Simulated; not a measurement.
## Ta3N5 (Cmcm): the dielectric response by several routes

How strongly does Ta3N5 (Cmcm) screen? Routes: perturbation theory and the RPA step of G0W0.

Calculated with an electronic-structure code; linear response on PBE, plane waves, PAW.

## (1) The starting structure

Symmetry: Cmcm, No. 63, orthorhombic system. The conventional cell has a = 3.886 Å, b = 10.212 Å, c = 10.262 Å, α = 90.00°, β = 90.00°, γ = 90.00°. Ta has 6 N at 2.04 to 2.14 Å nearest. Ta has 6 N at 1.96 to 2.24 Å nearest. N has 4 Ta at 2.06 to 2.22 Å nearest. N has 3 Ta at 1.96 to 2.04 Å nearest. N has 4 Ta at 2.03 to 2.24 Å nearest. Farther neighbours and most contacts between anions are not listed.

As a file:

```
Ta N
1.0
     1.94310   -5.10590    0.00000
     1.94310    5.10590    0.00000
     0.00000    0.00000   10.26240
Ta N
6 10
Direct
  0.80290 0.19710 0.25000
  0.19710 0.80290 0.75000
  0.86545 0.13455 0.55906
  0.13455 0.86545 0.05906
  0.13455 0.86545 0.44094
  0.86545 0.13455 0.94094
  0.23678 0.76322 0.25000
  0.76322 0.23678 0.75000
  0.95299 0.04701 0.11949
  0.04701 0.95299 0.61949
  0.04701 0.95299 0.88051
  0.95299 0.04701 0.38051
  0.69138 0.30862 0.07378
  0.30862 0.69138 0.57378
  0.30862 0.69138 0.92622
  0.69138 0.30862 0.42622
```

The cell and positions come from the Crystallography Open Database and are kept as given unless a step says otherwise. Spin-orbit coupling is left out unless a step names it. The default PAW set here is soft_2. Its files were made with PBE.

## (2) Response to a homogeneous field

ε∞ sets how strongly the crystal screens. Perturbation theory gives it with local fields and without a sum over empty bands.

This step: dielectric response by perturbation theory, PBE, plane waves, PAW.

Contents of input.yaml:

```yaml
crystal:
  lattice:
    - [1.9431, -5.1059, 0.0]
    - [1.9431, 5.1059, 0.0]
    - [0.0, 0.0, 10.2624]
  atoms:
    - { symbol: Ta, position: [0.8029, 0.1971, 0.25] }
    - { symbol: Ta, position: [0.1971, 0.8029, 0.75] }
    - { symbol: Ta, position: [0.86545, 0.13455, 0.55906] }
    - { symbol: Ta, position: [0.13455, 0.86545, 0.05906] }
    - { symbol: Ta, position: [0.13455, 0.86545, 0.44094] }
    - { symbol: Ta, position: [0.86545, 0.13455, 0.94094] }
    - { symbol: "N", position: [0.23678, 0.76322, 0.25] }
    - { symbol: "N", position: [0.76322, 0.23678, 0.75] }
    - { symbol: "N", position: [0.95299, 0.04701, 0.11949] }
    - { symbol: "N", position: [0.04701, 0.95299, 0.61949] }
    - { symbol: "N", position: [0.04701, 0.95299, 0.88051] }
    - { symbol: "N", position: [0.95299, 0.04701, 0.38051] }
    - { symbol: "N", position: [0.69138, 0.30862, 0.07378] }
    - { symbol: "N", position: [0.30862, 0.69138, 0.57378] }
    - { symbol: "N", position: [0.30862, 0.69138, 0.92622] }
    - { symbol: "N", position: [0.69138, 0.30862, 0.42622] }
kpoints:
  mp_grid: { grid: [6, 6, 2] }
hamiltonian:
  xc: pbe
scf:
  occupations: { method: fixed }
dielectric: {}
```

On the command line:

```
$ dft run input.yaml --threads 3 --pin off --max-ram 64512MiB --backend cuda --events-out ev --progress --plain --runs-dir out --devices 1 --max-vram 24GiB  # rebuilt from the run's record
```

Numbers of over 12 decimals in the logs are rounded to 6 here.

The program printed:

```text
GPUs: using 1 of 1 available (devices: 1).
Engine: dft, x86_64-unknown-linux-gnu
Pseudopotentials: kind: paw
Pseudopotential: Ta, paw, valence charge 13, recommended cutoff 420 eV (normal), Ta.paw
Pseudopotential: N, paw, valence charge 5, recommended cutoff 420 eV (normal), N.paw
Functional definition: PBE
  parameter kappa = 0.804
  parameter beta = 0.066725
  exchange = pbe_x(kappa = kappa, mu = beta*pi^2/3)
  correlation = pbe_c(beta = beta)
device memory: the entry about to start is reckoned to put 4.8 GiB on a device that reports 62.8 GiB free (of which the cap on the GPU budget leaves the run 24.0 GiB)
GPU FFT provider: cuFFT
GPU libraries: cuBLAS 13.8.2, cuFFT 12.4.0, cuSOLVER 12.3.4
Crystal: 16 atoms, lattice volume = 203.632 Å³
Basis set: ecut = 420 eV, 3985 PW (Γ), exchange–correlation on 80×80×144 points (8 copies of the dense FFT grid, shifted against one another)
Bands: 80, of which v1, the nominal top of the filled ones, is band 64 counted from 1 (63 counted from 0)
Symmetry: 8 space group operations
k-points: 40 of 72 (irreducible under 1 space group operation, time reversal used)
Non-local potential: Ta, projectors of the file, l = 0: 3, l = 1: 2, l = 2: 2, l = 3: 1
Non-local potential: N, projectors of the file, l = 0: 2, l = 1: 2, l = 2: 1
PAW form: soft (Blöchl's): semilocal exchange-correlation on the pseudo side does not see the compensation charge
PAW one-centre angular grid: Ta, 590 points (default); XC on 64 Gauss nodes
PAW one-centre angular grid: N, 110 points (default); XC on 64 Gauss nodes
Initial density: superposition of atomic densities (neutral atoms: chi_scale 0, normalization atom), corrected by the library's trained network
Initial wavefunctions: pseudopotential atomic-orbital guess
GPU buffer pool allocated for 115200 grid points (all kernels)
GPU transforms: local potential and band sums: pruned to the plane-wave sphere, on 40×40×72
Functional: x = pbe(κ = 0.804, μ = 0.219515), c = pbe(β = 0.066725)
SCF iter   1: F=—  HF=-63450.188281 eV  |F-HF|=—  |Δ(HF+E_count)|=         —  Δρ=7.37e-3  dr2=9.65e-2  ethr=1.77e-3  ⟨swp⟩=5.0  Hψ=11051  notcnv=0  defer=555
preconditioner: auto → Resta (q_TF=auto, 2.525 Å⁻¹)  ε∞=7.2  [insulator: Δε(μ)=1.334 eV  Ē_g=9.381 eV  n_scr=56 (ndim 8)  ℏωp=23.3 eV  f_vac=0.062  ε∞_Penn≈7.2]
SCF iter   2: F=—  HF=-63450.171110 eV  |F-HF|=—  |Δ(HF+E_count)|=   1.72e-2  Δρ=3.50e-3  dr2=1.13e-2  ethr=7.54e-5  ⟨swp⟩=2.0  Hψ=5107  notcnv=0  defer=560
SCF iter   3: F=—  HF=-63450.171488 eV  |F-HF|=—  |Δ(HF+E_count)|=   3.77e-4  Δρ=1.67e-3  dr2=3.31e-3  ethr=8.85e-6  ⟨swp⟩=2.2  Hψ=4076  notcnv=0  defer=560
SCF iter   4: F=—  HF=-63450.171945 eV  |F-HF|=—  |Δ(HF+E_count)|=   4.57e-4  Δρ=2.41e-4  dr2=1.05e-4  ethr=2.58e-6  ⟨swp⟩=2.0  Hψ=4326  notcnv=0  defer=560
SCF iter   5: F=—  HF=-63450.171606 eV  |F-HF|=—  |Δ(HF+E_count)|=   3.39e-4  Δρ=1.30e-4  dr2=4.95e-5  ethr=8.21e-8  ⟨swp⟩=2.0  Hψ=4536  notcnv=0  defer=474
SCF iter   6: F=—  HF=-63450.171610 eV  |F-HF|=—  |Δ(HF+E_count)|=   4.61e-6  Δρ=4.05e-5  dr2=4.05e-6  ethr=3.86e-8  ⟨swp⟩=2.0  Hψ=4339  notcnv=0  defer=393
SCF iter   7: F=—  HF=-63450.172005 eV  |F-HF|=—  |Δ(HF+E_count)|=   3.95e-4  Δρ=1.16e-5  dr2=2.91e-7  ethr=3.17e-9  ⟨swp⟩=2.0  Hψ=4404  notcnv=0  defer=393
SCF iter   8: F=—  HF=-63450.172006 eV  |F-HF|=—  |Δ(HF+E_count)|=   4.31e-7  Δρ=2.62e-6  dr2=2.11e-8  ethr=2.28e-10  ⟨swp⟩=2.0  Hψ=4391  notcnv=0  defer=393
SCF iter   9: F=—  HF=-63450.172006 eV  |F-HF|=—  |Δ(HF+E_count)|=   3.30e-8  Δρ=1.43e-6  dr2=5.37e-9  ethr=1.65e-11  ⟨swp⟩=2.0  Hψ=4383  notcnv=0  defer=393
SCF iter  10: F=—  HF=-63450.172006 eV  |F-HF|=—  |Δ(HF+E_count)|=   3.40e-9  Δρ=1.25e-6  dr2=3.74e-9  ethr=4.20e-12  ⟨swp⟩=2.1  Hψ=4402  notcnv=0  defer=393
SCF iter  11: F=—  HF=-63450.172006 eV  |F-HF|=—  |Δ(HF+E_count)|=  2.47e-10  Δρ=2.60e-7  dr2=2.18e-10  ethr=2.92e-12  ⟨swp⟩=2.0  Hψ=4296  notcnv=0  defer=393
SCF iter  12: F=-63450.172006 eV  HF=-63450.172006 eV  |F-HF|=5.82e-11  |Δ(HF+E_count)|=  2.69e-10  Δρ=2.00e-7  dr2=9.92e-11  ethr=1.00e-12  ⟨swp⟩=12.1  Hψ=12228  notcnv=0
SCF 1 converged in 12 iterations: F = -63450.172006 eV  dr2 = 9.92e-11
  greatest PAW one-centre occupation: 0.999 electrons in one spin orbital (limit 2), on the Ta atom at site 5 (counted from 0), in its partial waves of l = 0
the response reads at least the filled bands of the reference SCF and the lowest empty band at each k-point, and that SCF's band table does not vouch for those bands. The notice of the band table in this run's record says why
device memory: the entry about to start is reckoned to put 1.3 GiB on a device that reports 61.9 GiB free (of which the cap on the GPU budget leaves the run 23.8 GiB)
NSCF: frozen V_eff on 1 k-points
device memory: the entry about to start is reckoned to put 1.3 GiB on a device that reports 61.9 GiB free (of which the cap on the GPU budget leaves the run 23.8 GiB)
NSCF: frozen V_eff on 1 k-points
device memory: the entry about to start is reckoned to put 0.1 GiB (of the 0.3 GiB reckoned in all, the device holds 0.2 GiB already) on a device that reports 61.9 GiB free (of which the cap on the GPU budget leaves the run 23.8 GiB)
device memory: the entry about to start is reckoned to put 3.9 GiB (of the 4.1 GiB reckoned in all, the device holds 0.2 GiB already) on a device that reports 61.9 GiB free (of which the cap on the GPU budget leaves the run 23.8 GiB)
DFPT response loops at Γ: preconditioner auto → Resta (q_TF=auto, 2.525 Å⁻¹)  ε∞=6.9 (no band partly filled); β = 1.00, the filter's whole step (`scf.mixing.beta` (0.50) is not read by the response loops at its default; to damp them type it under 1.00, their step now; it binds the ground state too); Broyden in place of MSR1
── the response to a field inside a basis, on 16×16×6 k-points: an SCF that follows is theirs, and a resumed run solves both again ──
device memory: the entry about to start is reckoned to put 2.3 GiB on a device that reports 67.9 GiB free (of which the cap on the GPU budget leaves the run 23.7 GiB)
GPU FFT provider: cuFFT
GPU libraries: cuBLAS 13.8.2, cuFFT 12.4.0, cuSOLVER 12.3.4
Bands: 65, of which v1, the nominal top of the filled ones, is band 64 counted from 1 (63 counted from 0)
k-points: 216 of 1536
Initial density: handed on by an earlier stage of this run
Initial wavefunctions: pseudopotential atomic-orbital guess (no wavefunctions were taken with the density)
GPU buffer pool allocated for 115200 grid points (all kernels)
GPU transforms: band sums: pruned to the plane-wave sphere, on 40×40×72
Eigensolver: Dense (216 Hₖ)
SCF iter   1: F=—  HF=-63449.939044 eV  |F-HF|=—  |Δ(HF+E_count)|=         —  Δρ=4.08e-4  dr2=7.68e-5  ethr=1.00e-1
preconditioner: auto → Resta (q_TF=auto, 2.525 Å⁻¹)  ε∞=9.9  [insulator: Δε(μ)=1.265 eV  Ē_g=7.808 eV  n_scr=56 (ndim 8)  ℏωp=23.3 eV  f_vac=0.062  ε∞_Penn≈9.9]
SCF iter   2: F=—  HF=-63449.939059 eV  |F-HF|=—  |Δ(HF+E_count)|=   1.50e-5  Δρ=2.08e-4  dr2=1.75e-5  ethr=6.00e-8
SCF iter   3: F=—  HF=-63449.939069 eV  |F-HF|=—  |Δ(HF+E_count)|=   9.96e-6  Δρ=5.63e-5  dr2=3.21e-6  ethr=1.37e-8
SCF iter   4: F=-63449.939069 eV  HF=-63449.939069 eV  |F-HF|=6.71e-8  |Δ(HF+E_count)|=   3.05e-7  Δρ=7.98e-6  dr2=8.00e-8  ethr=2.51e-9
SCF 1 converged in 4 iterations: F = -63449.939069 eV  dr2 = 8.00e-8
  greatest PAW one-centre occupation: 0.999 electrons in one spin orbital (limit 2), on the Ta atom at site 1 (counted from 0), in its partial waves of l = 0
device memory: the entry about to start is reckoned to put 0.1 GiB (of the 1.8 GiB reckoned in all, the device holds 1.7 GiB already) on a device that reports 64.7 GiB free (of which the cap on the GPU budget leaves the run 22.3 GiB)
device memory: the entry about to start is reckoned to put 12.9 GiB (of the 13.0 GiB reckoned in all, the device holds 0.1 GiB already) on a device that reports 67.5 GiB free (of which the cap on the GPU budget leaves the run 23.5 GiB)
DFPT response loops at Γ: mixed as the last ones told, above
SCF converged after 12 iterations
Free energy (F): -63450.172006 eV
Harris-Foulkes:  -63450.172006 eV  (|F-HF|=5.82e-11)
Internal energy: -63450.172006 eV  (E = F + TS)
E sigma→0 (E₀):  -63450.172006 eV
Fermi energy:    11.949791 eV
--- Per-component energies (eV) ---
  E_band       = -990.962072
  E_kinetic    = 3498.284689
  E_local      = -7472.648000  (includes V_loc(G=0)·N_el)
  E_nonlocal   = 543.951753
  E_hartree    = 2648.557145
  E_xc         = -1911.623680
  E_vxc        = -1987.488988  (∫ρ·V_xc dr)
  E_paw        = -51653.257158  (= ΣΔE_a)
  E_vpaw       = -870.177754  (= ΣTr[D̂ρ^β])
  E_aug_tail   = 0.001783  (compensation charges beyond the density's cutoff)
  E_ewald      = -9103.438537
  E_smearing   = -0.000000  (= −TS)
  E_closure    = -0.000000  (closes the sum)
  Σ components = -63450.172006   (vs F -63450.172006, Δ=0.00e0)
--- Band table (eV; the first three rows and the last of 40) ---
  k-point 0: bands = [... 60 lower, 11.1409, 11.4464, 11.6748, 11.9435, 13.4484, 13.7583, 14.1470, 14.4595, ... 12 higher]
  k-point 1: bands = [... 60 lower, 11.2443, 11.2443, 11.4149, 11.4149, 13.6312, 13.6312, 14.5226, 14.5226, ... 12 higher]
  k-point 2: bands = [... 60 lower, 11.0672, 11.2814, 11.3668, 11.8444, 14.0272, 14.1670, 14.3321, 14.7228, ... 12 higher]
  k-point 39: bands = [... 60 lower, 10.7783, 10.7783, 11.3658, 11.3658, 13.5790, 13.5790, 14.7005, 14.7005, ... 12 higher]
--- Dielectric response (ions clamped): 3 representative field directions + reference, inside a basis on a mesh of 1536 k-points (Σ response iterations 18) ---
  ε∞ (high-frequency dielectric tensor):
       10.886205     0.000000    -0.000000
        0.000000    10.630197     0.000000
       -0.000000     0.000000    10.255152
  Born effective charges Z* (e; rows j = field, columns β = displacement):
    site 0:
         7.11828    0.00000   -0.00000
         0.00000    6.62412    0.00000
        -0.00000    0.00000    8.84975
    site 1:
         7.11828    0.00000   -0.00000
         0.00000    6.62412    0.00000
        -0.00000    0.00000    8.84975
    site 2:
         7.30651   -0.00000    0.00000
         0.00000    7.71608    0.79068
        -0.00000    0.58613    5.83830
    site 3:
         7.30651   -0.00000   -0.00000
        -0.00000    7.71608   -0.79068
        -0.00000   -0.58613    5.83830
    site 4:
         7.30651   -0.00000    0.00000
         0.00000    7.71608    0.79068
        -0.00000    0.58613    5.83830
    site 5:
         7.30651   -0.00000   -0.00000
        -0.00000    7.71608   -0.79068
        -0.00000   -0.58613    5.83830
    site 6:
        -6.37498   -0.00000    0.00000
        -0.00000   -2.64042    0.00000
         0.00000    0.00000   -4.16967
    site 7:
        -6.37498   -0.00000    0.00000
        -0.00000   -2.64042    0.00000
         0.00000    0.00000   -4.16967
    site 8:
        -1.06814   -0.00000   -0.00000
        -0.00000   -6.28935   -0.69660
        -0.00000   -1.51420   -4.89265
    site 9:
        -1.06814   -0.00000    0.00000
        -0.00000   -6.28935    0.69660
         0.00000    1.51420   -4.89265
    site 10:
        -1.06814   -0.00000   -0.00000
        -0.00000   -6.28935   -0.69660
        -0.00000   -1.51420   -4.89265
    site 11:
        -1.06814   -0.00000    0.00000
        -0.00000   -6.28935    0.69660
        -0.00000    1.51420   -4.89265
    site 12:
        -6.61001    0.00000    0.00000
         0.00000   -3.41858    0.38798
         0.00000    0.10048   -3.28568
    site 13:
        -6.61001    0.00000   -0.00000
         0.00000   -3.41858   -0.38798
        -0.00000   -0.10048   -3.28568
    site 14:
        -6.61001    0.00000    0.00000
         0.00000   -3.41858    0.38798
         0.00000    0.10048   -3.28568
    site 15:
        -6.61001    0.00000   -0.00000
         0.00000   -3.41858   -0.38798
        -0.00000   -0.10048   -3.28568
  Z* charge neutrality: 1.603e-2 e pre-enforcement
  solved inside a basis spanned on kpoints, on 16×16×6 k-points, taken by the longest dipole's decay: ε∞ is read to err by 4.6e-2, Z* by 8.2e-2 e (field_mesh: kpoints solves on kpoints); Z* is corrected for what the basis lacks
```

Elapsed: 93 s, on 1 × NVIDIA H100 80GB HBM3 (shared by 3 runs) with 3 threads of AMD EPYC 7R13 (Zen 3), shared host; peak memory 14 GiB; 3.8 min of CPU time.

In the SCF lines HF is the Harris–Foulkes energy and dr2 the Hartree energy of the density residual, in eV; the loop may stop once dr2 is under the threshold and the program's other checks hold. Hψ counts applications of the Hamiltonian.

This step gave:

| Quantity | Value |
| --- | --- |
| stated error of ε∞ | 0.046 |

One over ε∞ averages 0.09, well under the quarter of exact exchange in PBE0, which by this rule of thumb may open the gap too far.

High-frequency dielectric tensor:

```
10.89  0.00  0.00
 0.00 10.63  0.00
 0.00  0.00 10.26
```

Born effective charge (e), principal values of the symmetric part by kind of site:

```
atom  atoms with these values    low  middle   high   mean
 Ta1                        2   6.62    7.12   8.85   7.53
 Ta3                        4   5.61    7.31   7.94   6.95
  N7                        2  -6.37   -4.17  -2.64  -4.40
  N9                        4  -6.90   -4.28  -1.07  -4.08
 N13                        4  -6.61   -3.61  -3.10  -4.44
```

In full for N9:

```
-1.07  0.00  0.00
 0.00 -6.29 -0.70
 0.00 -1.51 -4.89
```

## (3) RPA screening from the G0W0 run

Now the one-shot GW correction: screening in the RPA, then the self-energy of the levels asked for.

This step: G0W0 on PBE, plane waves, PAW.

input.yaml, as its differences from that of step 2:

```diff
@@ -23,3 +23,3 @@
 kpoints:
-  mp_grid: { grid: [6, 6, 2] }
+  mp_grid: { grid: [4, 4, 2] }
 hamiltonian:
@@ -28,2 +28,7 @@
   occupations: { method: fixed }
-dielectric: {}
+gw:
+  n_empty_bands: 849
+  ecut_chi: 150.0
+  qp_bands: [v4, c4]
+  qp_kpoints: band_edges
+  screening: { model: contour_deformation }
```

The program printed:

```text
GPUs: using 1 of 1 available (devices: 1).
[...]
GPU FFT provider: cuFFT
GPU libraries: cuBLAS 13.8.2, cuFFT 12.4.0, cuSOLVER 12.3.4
Crystal: 16 atoms, lattice volume = 203.632 Å³
Basis set: ecut = 420 eV, 3985 PW (Γ)
Bands: 80, of which v1, the nominal top of the filled ones, is band 64 counted from 1 (63 counted from 0)
Symmetry: 8 space group operations
[...]
k-points: 14 of 32
[...]
0    68     14.4577   -13.1757    -5.2373   -18.7799  0.7630    14.8273    14.8245  root
[...]
13    65     13.5783   -13.5316    -4.5719   -18.4226  0.7722    13.8991    13.8974  root
    13    66     13.5783   -13.5316    -4.5719   -18.4226  0.7722    13.8991    13.8974  root
    13    67     14.7007   -13.2372    -4.6009   -18.2011  0.7667    15.0661    15.0637  root
    13    68     14.7007   -13.2372    -4.6009   -18.2011  0.7667    15.0661    15.0637  root
[key lines of the parts left out:]
SCF converged after 8 iterations
Free energy (F): -63450.127290 eV
Fermi energy:    11.948418 eV
```

Elapsed: 75 s, on 1 × NVIDIA H100 80GB HBM3 (shared by 3 runs) with 3 threads; peak memory 3.7 GiB.

This step gave:

```
bands summed                                 : 913
RPA ε∞ on this mesh (eigenvalues)            : 10.29, 10.30, 12.79
plane waves in the screening matrix          : 853
G0W0 gap on the mesh                         : 1.763 eV
k of the valence top                         : 0, 0, 0
k of the conduction bottom                   : -0.5, -0.5, 0
starting gap on the mesh                     : 1.262 eV
least direct G0W0 gap on the computed points : 1.992 eV
```

The gap on the mesh goes from 1.26 eV to 1.76 eV, a correction of +0.50 eV. Between the two edge states, bare exchange in place of the xc potential would open the gap by 7.62 eV, and correlation takes back 7.11 eV.

Mean over the mesh in bins of 0.25 1/Å. The static inverse dielectric function, diagonal by length of q+G:

length of q+G (Å⁻¹), static inverse dielectric function, diagonal and a bar from the least value:
```
     0.31      0.124 
     0.53      0.165 #
     0.79      0.231 ####
     1.02      0.295 ######
     1.29      0.375 #########
     1.53      0.443 ###########
     1.76      0.509 ##############
     2.01      0.573 ################
     2.26      0.629 ##################
     2.52      0.680 ####################
     2.76      0.720 #####################
     3.00      0.755 ######################
     3.25      0.786 ########################
     3.50      0.812 ########################
     3.75      0.836 #########################
     4.01      0.856 ##########################
     4.26      0.875 ###########################
     4.51      0.892 ###########################
     4.75      0.907 ############################
     5.00      0.920 ############################
     5.25      0.933 #############################
     5.50      0.944 #############################
     5.75      0.953 ##############################
     6.00      0.961 ##############################
     6.20      0.966 ##############################
```

## (4) The values together

Times are wall times on 1 × NVIDIA H100 80GB HBM3 (shared by 3 runs) with 3 threads of AMD EPYC 7R13 (Zen 3), shared host, good to a factor of about two.

```
                                          method                             mesh  ε∞, low  middle   high   mean  time
perturbation theory (local fields and xc kernel)  6×6×2 (response on 1536 points)    10.26   10.63  10.89  10.59  93 s
           RPA with local fields, on the GW mesh                            4×4×2    10.29   10.30  12.79  11.13  75 s
```

## (5) What came out

```json
{"perturbation theory (local fields and xc kernel)": "10.26, 10.63, 10.89", "RPA with local fields, on the GW mesh": "10.29, 10.30, 12.79"}
```

Mean Born effective charge: Ta1 7.53, Ta3 6.95, N7 -4.40, N9 -4.08, N13 -4.44 e. The RPA values on the 4×4×2 mesh average 1.05 times those of perturbation theory (means 11.13 and 10.59, which can hide unlike anisotropies). Without the xc kernel RPA should lie a little lower; it lies higher here. Perturbation theory sums its response on a denser mesh of its own, so the coarser sum of the GW run is the likely cause. PBE usually puts the gap too low, which tends to raise ε∞. Ions are clamped, so the lattice part of the static constant is not in these numbers.

[Paths, hosts, dates, memory and timing lines, banners, echoed tables and standing remarks are left out of the program output.]

[Logs are printed without paths, hosts, clocks, repeated set-up lines and the standing remarks that a program may print on its own settings, such as how far it seeks lower states.]

[Runs of the session that timed out or met a known fault of the program may be left out.]

[Cells called generated may have been cut or substituted from an entry of the Crystallography Open Database or the Materials Project.]

[Hosts, paths, dates, database ids (printed as entryN), source tags and the programs' standing remarks are cut or masked in the printed files.]
